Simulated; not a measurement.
# Magnetic state of Ti2FeS4 (Heideite) from several starts

A self-consistent run ends on one state, which hangs on the start. Several orders of Ti2FeS4 (Heideite) are therefore started and their energies compared.

Method: PBEsol with U = 4.5 eV on Fe d and U = 3 eV on Ti d; plane-wave spin-polarised DFT, collinear, default PAW files, self-consistent single point.

The database entry behind the starting cell has ideal inner coordinates that were not refined, so it need not match the best structure at ambient conditions.

### Step 1. The starting structure

Symmetry: C2/m, No. 12, monoclinic system. Conventional cell: a = 13.340 Å, b = 3.437 Å, c = 5.953 Å, α = 90.00°, β = 116.40°, γ = 90.00°. Nearest to Ti lie 6 S at 2.48 Å. Nearest to Fe lie 6 S at 2.48 to 2.49 Å. S has 3 Ti at 2.48 Å and 2 Fe at 2.48 Å nearest. Nearest to S lie 3 Ti at 2.48 Å and 1 Fe at 2.49 Å. Farther neighbours and most contacts between anions are not listed.

### Step 2. Order 1, typed as ferro +++

A self-consistent run from these starting moments shows which magnetic state they lead to.

All moments start parallel, the simplest order.

Contents of input.yaml:

```yaml
crystal:
  lattice:
    - [6.6697945058, -1.7185, 0.0]
    - [6.6697945058, 1.7185, 0.0]
    - [-2.6473131945, 0.0, 5.3319735418]
  atoms:
    - { symbol: Ti, position: [0.25, 0.25, 0.25], spin: 1.0 }
    - { symbol: Ti, position: [0.75, 0.75, 0.75], spin: 1.0 }
    - { symbol: Fe, position: [0.0, 0.0, 0.0], spin: 4.0 }
    - { symbol: S, position: [0.375, 0.375, 0.04167] }
    - { symbol: S, position: [0.625, 0.625, 0.95833] }
    - { symbol: S, position: [0.875, 0.875, 0.54167] }
    - { symbol: S, position: [0.125, 0.125, 0.45833] }
magnetization:
  spin_polarized: true
kpoints:
  mp_grid: { grid: [8, 8, 6] }
hamiltonian:
  xc: pbesol
  hubbard:
    sites:
      - { species: Fe, l: d, u_eff: 4.5 }
      - { species: Ti, l: d, u_eff: 3.0 }
scf:
  occupations: { method: fermi_dirac, width: 0.02 }
checkpoint:
  write: ground.run
  compress: false
  write_wavefunctions: false
  write_every: 100000
```

Started as:

```sh
dft run input.yaml --threads 8 --pin off --max-ram 15360MiB --backend cpu --events-out ev --progress --plain --runs-dir out
```

Numbers of over 12 decimals in the logs are rounded to 6 here.

Log:

```text
basis.fft_grid_basis auto: the FFT boxes are laid along the combinations [[1, -1, 0], [0, 1, 0], [0, 0, 1]] of the cell's own vectors, 3.437, 6.888 and 5.953 Å long. The dense box has 24×48×40 points. Along the cell's own vectors, as sized, it would have 48×48×40, 2.00 times as many. Of the 4 symmetry operations that the crystal satisfies within crystal.symmetry.tolerance (time reversal apart; of a slab, those that k [...]
Ti: projections on atomic orbitals take those of the free atom [Ne] 3s2 3p6 3d2 4s2, of charge +0.00 (hamiltonian.pseudopotentials.projection_atoms); the dataset's partial waves leave at most 4.1e-7 of an orbital's norm unspanned inside its sphere
Fe: projections on atomic orbitals take those of the free atom [Ne] 3s2 3p6 3d6 4s2, of charge +0.00 (hamiltonian.pseudopotentials.projection_atoms); the dataset's partial waves leave at most 1.1e-6 of an orbital's norm unspanned inside its sphere
S: projections on atomic orbitals take those of the free atom [Ne] 3s2 3p4, of charge +0.00 (hamiltonian.pseudopotentials.projection_atoms); the dataset's partial waves leave at most 1.6e-7 of an orbital's norm unspanned inside its sphere
Engine: dft, x86_64-unknown-linux-gnu
Pseudopotentials: kind: paw
Pseudopotential: Ti, paw, valence charge 12, recommended cutoff 420 eV (normal), Ti.paw
Pseudopotential: Fe, paw, valence charge 16, recommended cutoff 420 eV (normal), Fe.paw
Pseudopotential: S, paw, valence charge 6, recommended cutoff 420 eV (normal), S.paw
Functional definition: PBEsol
  exchange = pbesol_x
  correlation = pbesol_c
Crystal: 7 atoms, lattice volume = 122.231 Å³
Basis set: ecut = 420 eV, 2359 PW (Γ), FFT grids on a1−a2, a2, a3
Bands: 42, of which v1, the nominal top of the filled ones, is band 32 counted from 1 (31 counted from 0)
Symmetry: 4 space group operations
Space group: C2/m (ITA 12), of the structure as read, at distance tolerance 5.0e-5 Å
Magnetic group: BNS 12.58 (UNI 65), of the structure as read, at distance tolerance 5.0e-5 Å
k-points: 114 of 384
Non-local potential: Ti, projectors of the file, l = 0: 3, l = 1: 2, l = 2: 3, l = 3: 1
Non-local potential: Fe, projectors of the file, l = 0: 3, l = 1: 2, l = 2: 3, l = 3: 1
Non-local potential: S, projectors of the file, l = 0: 2, l = 1: 2, l = 2: 2
PAW form: soft (Blöchl's): semilocal exchange-correlation on the pseudo side does not see the compensation charge
PAW frozen core: Ti, regenerated for the run's functional, and the local potential with it (the file was generated under x = pbe(κ = 0.804, μ = 0.219515), c = pbe(β = 0.066725))
PAW frozen core: Fe, regenerated for the run's functional, and the local potential with it (the file was generated under x = pbe(κ = 0.804, μ = 0.219515), c = pbe(β = 0.066725))
PAW frozen core: S, regenerated for the run's functional, and the local potential with it (the file was generated under x = pbe(κ = 0.804, μ = 0.219515), c = pbe(β = 0.066725))
PAW one-centre angular grid: Ti, 590 points (default); XC on 64 Gauss nodes
PAW one-centre angular grid: Fe, 590 points (default); XC on 64 Gauss nodes
PAW one-centre angular grid: S, 110 points (default); XC on 64 Gauss nodes
Initial density: superposition of atomic densities (chi_scale 0.1, normalization cell, long waves kept (reshape's long-wave potential 0.09 eV rms))
Starting moments: Σ|m| = 6 μB on 3 of 7 sites
Initial wavefunctions: pseudopotential atomic-orbital guess
Functional: x = pbesol(κ = 0.804, μ = 0.123457), c = pbesol(β = 0.046)
SCF iter   1: F=—  HF=-12939.609835 eV  |F-HF|=—  |Δ(HF+E_count)|=         —  Δρ=7.14e-2 (↑5.26e-2 ↓7.14e-2)  dr2=4.60e1  dr2_m=8.35e-1  M=7.133 μB ∫|m|=7.541 μB  β_m=1.00  ethr=3.10e-3  ⟨swp⟩=7.1  Hψ=38213  notcnv=0
preconditioner: auto → Kerker (q_TF=auto, 2.449 Å⁻¹)  [metal: Δε(μ)=0.001 eV  Ē_g=7.037 eV  σ=0.020 eV  W_gap=0.01  n_scr=38 (ndim 8)  ℏωp=21.2 eV  f_vac=0.003  D(μ)=8.73/eV (n_scr^D=84)]
spin=Collinear: Kerker preconditioning applied to the charge; magnetization (m = ρ↑ − ρ↓) channel mixes plain (no charge-response kernel on spin).
SCF iter   2: F=—  HF=-12936.249315 eV  |F-HF|=—  |Δ(HF+E_count)|=    3.36e0  Δρ=2.38e-2 (↑2.34e-2 ↓2.38e-2)  dr2=7.30e0  dr2_m=2.22e-1  M=6.366 μB ∫|m|=6.672 μB  β_m=0.30  ethr=3.10e-3  ⟨swp⟩=3.2  Hψ=21812  notcnv=0  defer=455
SCF iter   3: F=—  HF=-12935.931516 eV  |F-HF|=—  |Δ(HF+E_count)|=   3.18e-1  Δρ=3.29e-2 (↑2.01e-2 ↓3.29e-2)  dr2=2.75e0  dr2_m=4.92e-1  M=5.983 μB ∫|m|=6.294 μB  β_m=0.30  ethr=3.10e-3  ⟨swp⟩=2.4  Hψ=13132  notcnv=0  defer=534
SCF iter   4: F=—  HF=-12935.927410 eV  |F-HF|=—  |Δ(HF+E_count)|=   4.11e-3  Δρ=2.80e-2 (↑2.80e-2 ↓1.28e-2)  dr2=2.17e0  dr2_m=1.36e-1  M=6.213 μB ∫|m|=6.555 μB  β_m=1.00  ethr=3.10e-3  ⟨swp⟩=2.7  Hψ=20312  notcnv=0  defer=456
SCF iter   5: F=—  HF=-12935.962172 eV  |F-HF|=—  |Δ(HF+E_count)|=   3.48e-2  Δρ=1.08e-2 (↑1.08e-2 ↓1.07e-2)  dr2=1.28e-1  dr2_m=1.02e-1  M=5.995 μB ∫|m|=6.283 μB  β_m=0.30  ethr=3.10e-3  ⟨swp⟩=2.5  Hψ=14327  notcnv=0  defer=491
SCF iter   6: F=—  HF=-12936.215220 eV  |F-HF|=—  |Δ(HF+E_count)|=   2.53e-1  Δρ=2.33e-2 (↑6.57e-3 ↓2.33e-2)  dr2=8.17e-1  dr2_m=1.87e-1  M=5.703 μB ∫|m|=5.978 μB  β_m=0.30  ethr=2.01e-4  ⟨swp⟩=2.8  Hψ=20204  notcnv=0  defer=676
SCF iter   7: F=—  HF=-12936.319914 eV  |F-HF|=—  |Δ(HF+E_count)|=   1.05e-1  Δρ=8.38e-3 (↑4.96e-3 ↓8.38e-3)  dr2=4.00e-2  dr2_m=4.47e-2  M=5.997 μB ∫|m|=6.260 μB  β_m=0.30  ethr=2.01e-4  ⟨swp⟩=3.1  Hψ=20046  notcnv=0  defer=643
SCF iter   8: F=—  HF=-12936.409628 eV  |F-HF|=—  |Δ(HF+E_count)|=   8.97e-2  Δρ=5.50e-3 (↑5.50e-3 ↓5.09e-3)  dr2=1.23e-2  dr2_m=2.76e-2  M=6.000 μB ∫|m|=6.275 μB  β_m=0.30  ethr=6.25e-5  ⟨swp⟩=2.6  Hψ=15215  notcnv=0  defer=640
Mixer restart at iter 8: flushing history
spin-set hold released at iteration 8 (site moments contracting): the magnetisation degrees of freedom join the quasi-Newton model from the next iteration; the mixer history was flushed
SCF iter   9: F=—  HF=-12936.469724 eV  |F-HF|=—  |Δ(HF+E_count)|=   6.01e-2  Δρ=4.44e-3 (↑4.44e-3 ↓4.41e-3)  dr2=7.59e-3  dr2_m=1.92e-2  M=6.000 μB ∫|m|=6.275 μB  β_m=0.59  ethr=1.92e-5  ⟨swp⟩=2.0  Hψ=12499  notcnv=0  defer=633
[...]
SCF 1 converged in 32 iterations: F = -12936.597819 eV  dr2 = 1.56e-8
  greatest PAW one-centre occupation: 1.004 electrons in one spin orbital (limit 2), on the Fe atom at site 2 (counted from 0), in its partial waves of l = 1
Following the negative reading down, search 1: the free energy F (with its fill's electron-count term) along its direction. At the converged state itself: F - F(close) = -2.874e-10 eV
  point 1 (+, 4.0e-4 eV away): F - F(close) = -1.752e-4 eV
  point 2 (+, 1.6e-3 eV away): F - F(close) = -7.136e-4 eV
  point 3 (+, 6.4e-3 eV away): F - F(close) = -2.979e-3 eV
  point 4 (+, 2.6e-2 eV away): F - F(close) = -1.225e-2 eV
  point 5 (+, 1.0e-1 eV away): F - F(close) = -4.222e-2 eV
  point 6 (+, 4.1e-1 eV away): F - F(close) = -9.393e-2 eV
  point 7 (+, 1.6e0 eV away): F - F(close) = -1.462e-1 eV
  point 8 (+, 6.6e0 eV away): F - F(close) = +1.121e-2 eV
  point 9 (-, 1.0e-1 eV away): F - F(close) = -3.349e-2 eV
  point 10 (-, 4.1e-1 eV away): F - F(close) = -1.376e-1 eV
  point 11 (-, 1.6e0 eV away): F - F(close) = -2.485e-1 eV
  point 12 (-, 6.6e0 eV away): F - F(close) = -1.184e-1 eV
Initial density: handed on by an earlier stage of this run
Starting moments: Σ|m| = 6 μB on 3 of 7 sites; this step starts from the density that it was given
Initial wavefunctions: those handed on with the density
[...]
preconditioner: auto → Resta (q_TF=auto, 2.449 Å⁻¹)  ε∞=8.4  [insulator: Δε(μ)=0.346 eV  Ē_g=7.814 eV  σ=0.020 eV  W_gap=1.00  n_scr=38 (ndim 8)  ℏωp=21.2 eV  f_vac=0.012  D(μ)=0.00/eV (n_scr^D=0)  ε∞_Penn≈8.4]
spin=Collinear: Resta preconditioning applied to the charge; magnetization (m = ρ↑ − ρ↓) channel mixes plain (no charge-response kernel on spin).
[...]
SCF 2 converged in 11 iterations: F = -12936.866443 eV  dr2 = 2.42e-8
The result is that of the SCF that stage 1 started: 0.27 eV lower in free energy than the state whose close was followed first; 32 iterations were spent on what was left
Symmetry: 2 space group operations
k-points: 114 of 384 (time reversal used)
Initial density: read from a saved state, or passed on in memory by an earlier SCF of this step, an earlier step, the calling program or the single point that the run made first
Initial wavefunctions: those read from a saved state, or passed on in memory by an earlier step or the calling program
[...]
preconditioner: auto → Resta (q_TF=auto, 2.449 Å⁻¹)  ε∞=8.3  [insulator: Δε(μ)=0.324 eV  Ē_g=7.873 eV  σ=0.020 eV  W_gap=1.00  n_scr=38 (ndim 8)  ℏωp=21.2 eV  f_vac=0.012  D(μ)=0.00/eV (n_scr^D=0)  ε∞_Penn≈8.3]
spin=Collinear: Resta preconditioning applied to the charge; magnetization (m = ρ↑ − ρ↓) channel mixes plain (no charge-response kernel on spin).
[...]
SCF iter   7: F=-12936.893402 eV  HF=-12936.893402 eV  |F-HF|=2.54e-9  |Δ(HF+E_count)|=   1.56e-7  Δρ=8.20e-7 (↑8.20e-7 ↓6.92e-7)  dr2=3.39e-9  dr2_m=2.06e-10  M=6.000 μB ∫|m|=6.093 μB  ethr=8.47e-11  ⟨swp⟩=1.6  Hψ=29237  notcnv=0
SCF iter   8: F=-12936.893402 eV  HF=-12936.893402 eV  |F-HF|=2.56e-9  |Δ(HF+E_count)|=  9.09e-12  Δρ=8.20e-7 (↑8.20e-7 ↓6.91e-7)  dr2=3.40e-9  dr2_m=2.05e-10  M=6.000 μB ∫|m|=6.093 μB  ethr=5.29e-12  ⟨swp⟩=1.2  Hψ=30577  notcnv=0
SCF 3 converged in 8 iterations: F = -12936.893402 eV  dr2 = 3.40e-9
iter 1 solved again at ethr=5.33e-12 eV; its pass at ethr=3.10e-3 eV (dr2=3.41e-9 eV) is discarded
SCF iter   1: F=—  HF=-12936.893402 eV  |F-HF|=—  |Δ(HF+E_count)|=         —  Δρ=8.20e-7 (↑8.20e-7 ↓6.92e-7)  dr2=3.41e-9  dr2_m=2.05e-10  M=6.000 μB ∫|m|=6.093 μB  β_m=0.30  ethr=5.33e-12  ⟨swp⟩=2.0  Hψ=36947  notcnv=0
preconditioner: auto → Resta (q_TF=auto, 2.449 Å⁻¹)  ε∞=8.3  [insulator: Δε(μ)=0.383 eV  Ē_g=7.876 eV  σ=0.020 eV  W_gap=1.00  n_scr=38 (ndim 8)  ℏωp=21.2 eV  f_vac=0.012  D(μ)=0.00/eV (n_scr^D=0)  ε∞_Penn≈8.3]
spin=Collinear: Resta preconditioning applied to the charge; magnetization (m = ρ↑ − ρ↓) channel mixes plain (no charge-response kernel on spin).
SCF iter   2: F=-12936.893402 eV  HF=-12936.893402 eV  |F-HF|=1.18e-9  |Δ(HF+E_count)|=  3.75e-10  Δρ=6.10e-7 (↑6.10e-7 ↓4.92e-7)  dr2=1.71e-9  dr2_m=1.30e-10  M=6.000 μB ∫|m|=6.093 μB  ethr=5.33e-12  ⟨swp⟩=2.0  Hψ=15109  notcnv=0
SCF 4 converged in 2 iterations: F = -12936.893402 eV  dr2 = 1.71e-9
iter 1 solved again at ethr=2.59e-12 eV; its pass at ethr=1.56e-6 eV (dr2=1.66e-9 eV) is discarded
SCF iter   1: F=—  HF=-12936.893402 eV  |F-HF|=—  |Δ(HF+E_count)|=         —  Δρ=6.04e-7 (↑6.04e-7 ↓4.84e-7)  dr2=1.64e-9  dr2_m=1.33e-10  M=6.000 μB ∫|m|=6.093 μB  ethr=2.59e-12  ⟨swp⟩=1.0  Hψ=46859  notcnv=0
spin=Collinear: Resta preconditioning applied to the charge; magnetization (m = ρ↑ − ρ↓) channel mixes plain (no charge-response kernel on spin).
SCF iter   2: F=—  HF=-12936.893405 eV  |F-HF|=—  |Δ(HF+E_count)|=   2.29e-6  Δρ=5.86e-5 (↑4.63e-5 ↓5.86e-5)  dr2=1.57e-5  dr2_m=2.08e-7  M=6.000 μB ∫|m|=6.093 μB  ethr=1.56e-6  ⟨swp⟩=3.3  Hψ=39747  notcnv=0
SCF iter   3: F=—  HF=-12936.893402 eV  |F-HF|=—  |Δ(HF+E_count)|=   2.35e-6  Δρ=4.97e-6 (↑4.23e-6 ↓4.97e-6)  dr2=2.34e-7  dr2_m=4.93e-9  M=6.000 μB ∫|m|=6.093 μB  ethr=2.98e-8  ⟨swp⟩=2.6  Hψ=26335  notcnv=0
SCF iter   4: F=-12936.893402 eV  HF=-12936.893402 eV  |F-HF|=2.31e-9  |Δ(HF+E_count)|=   6.57e-8  Δρ=6.26e-7 (↑6.26e-7 ↓5.23e-7)  dr2=2.43e-9  dr2_m=2.55e-11  M=6.000 μB ∫|m|=6.093 μB  ethr=1.56e-10  ⟨swp⟩=1.6  Hψ=22448  notcnv=0
an SCF along what the orbitals of the run's state read of its open shells (or to have them read: on a GPU, or by another smearing), with 2 of the crystal's symmetry operations given up, reached no lower state that the run goes on to. This is no proof of a minimum
SCF converged after 2 iterations
Stability not told: the SCF's own minimisation came to no verdict on its close; the lowest value that the minimisation read is 4.9e-2 (residual 2.8e-3): no lower mode is shown, and none is ruled out
Magnetization: 6.0000 μB (35.0000 up, 29.0000 down)
Absolute magnetization: 6.0936 μB (∫|ρ↑−ρ↓|, with the PAW one-centre terms)
Spin contamination: 0.0465 ħ² per cell (⟨S²⟩ above its minimum at these occupations)
Per-site moments (μB) at R_I (Å): [(0.847323, 1.023607), (0.847323, 1.023607), (3.482349, 1.024051), (0.036049, 1.023607), (0.036049, 1.023607), (0.011643, 1.023607), (0.011643, 1.023607)]
Free energy (F): -12936.893402 eV
Harris-Foulkes:  -12936.893402 eV  (|F-HF|=1.18e-9)
Internal energy: -12936.893402 eV  (E = F + TS)
E sigma→0 (E₀):  -12936.893402 eV
Entropy (-TS):   -0.000000 eV (-0.000 meV/atom)
Fermi energy:    10.150818 eV
--- Per-component energies (eV) ---
  E_band       = -727.606272
  E_kinetic    = 1316.389262
  E_local      = -5887.642009  (includes V_loc(G=0)·N_el)
  E_nonlocal   = 363.856529
  E_hartree    = 2449.147799
  E_xc         = -694.995150
  E_vxc        = -743.817500  (∫ρ·V_xc dr)
  E_hubbard    = 5.173355  (on-site DFT+U / exact-exchange correction)
  E_vhub       = -11.823496  (the Hubbard potential's part of the band-sum identity)
  E_paw        = -5720.723109  (= ΣΔE_a)
  E_vpaw       = -662.866216  (= ΣTr[D̂ρ^β])
  E_aug_tail   = 0.001110  (compensation charges beyond the density's cutoff)
  E_ewald      = -4768.806955
  E_core_change = 0.705768  (= ΣΔE_core)
  E_smearing   = -0.000000  (= −TS)
  E_closure    = -0.000000  (closes the sum)
  Σ components = -12936.893402   (vs F -12936.893402, Δ=0.00e0)
--- Band table (eV; the first three rows and the last of 228) ---
  k-point 0 ↑: bands = [... 28 lower, 8.2241, 8.4350, 8.4571, 8.7049, 8.9558, 9.2162, 9.2548, 10.3473, ... 6 higher]
  k-point 1 ↑: bands = [... 28 lower, 7.5844, 8.3066, 8.5148, 8.5775, 8.6810, 9.0932, 9.3249, 10.5564, ... 6 higher]
  k-point 2 ↑: bands = [... 28 lower, 7.4323, 7.6422, 8.1071, 8.3126, 8.4626, 9.0334, 9.2840, 10.8625, ... 6 higher]
  k-point 113 ↓: bands = [... 28 lower, 8.7033, 10.8824, 11.0114, 11.0604, 11.6090, 12.1755, 12.2084, 12.3725, ... 6 higher]
Occupation matrices written to <dir>
```

Wall time 5 min (8 threads of Intel Xeon at 2.70GHz, shared host); peak memory 3.2 GiB.

In the SCF lines HF is the Harris–Foulkes energy and dr2 the Hartree energy of the density residual, in eV; the loop may stop once dr2 is under the threshold and the program's other checks hold. Hψ counts applications of the Hamiltonian.

Site moment by atom:

| atom | site moment (μB) |
| --- | --- |
| Ti1 | 0.85 |
| Ti2 | 0.85 |
| Fe3 | 3.48 |
| S4 | 0.04 |
| S5 | 0.04 |
| S6 | 0.01 |
| S7 | 0.01 |

The run ends ferromagnetic, with moments up to 3.48 μB.

(Continued in part 2 of 4.)

[Logs and program files are shortened in this print: banners, set-up blocks, solver, clock and traceback lines can be left out without a mark of their own.]

[Logs are printed without paths, hosts, clocks, repeated set-up lines and the standing remarks that a program may print on its own settings, such as how far it seeks lower states.]

[Hosts, paths, dates, database ids (printed as entryN), source tags and the programs' standing remarks are cut or masked in the printed files.]

[Where a cell is said to come from a database of computed structures, the database is the Materials Project.]
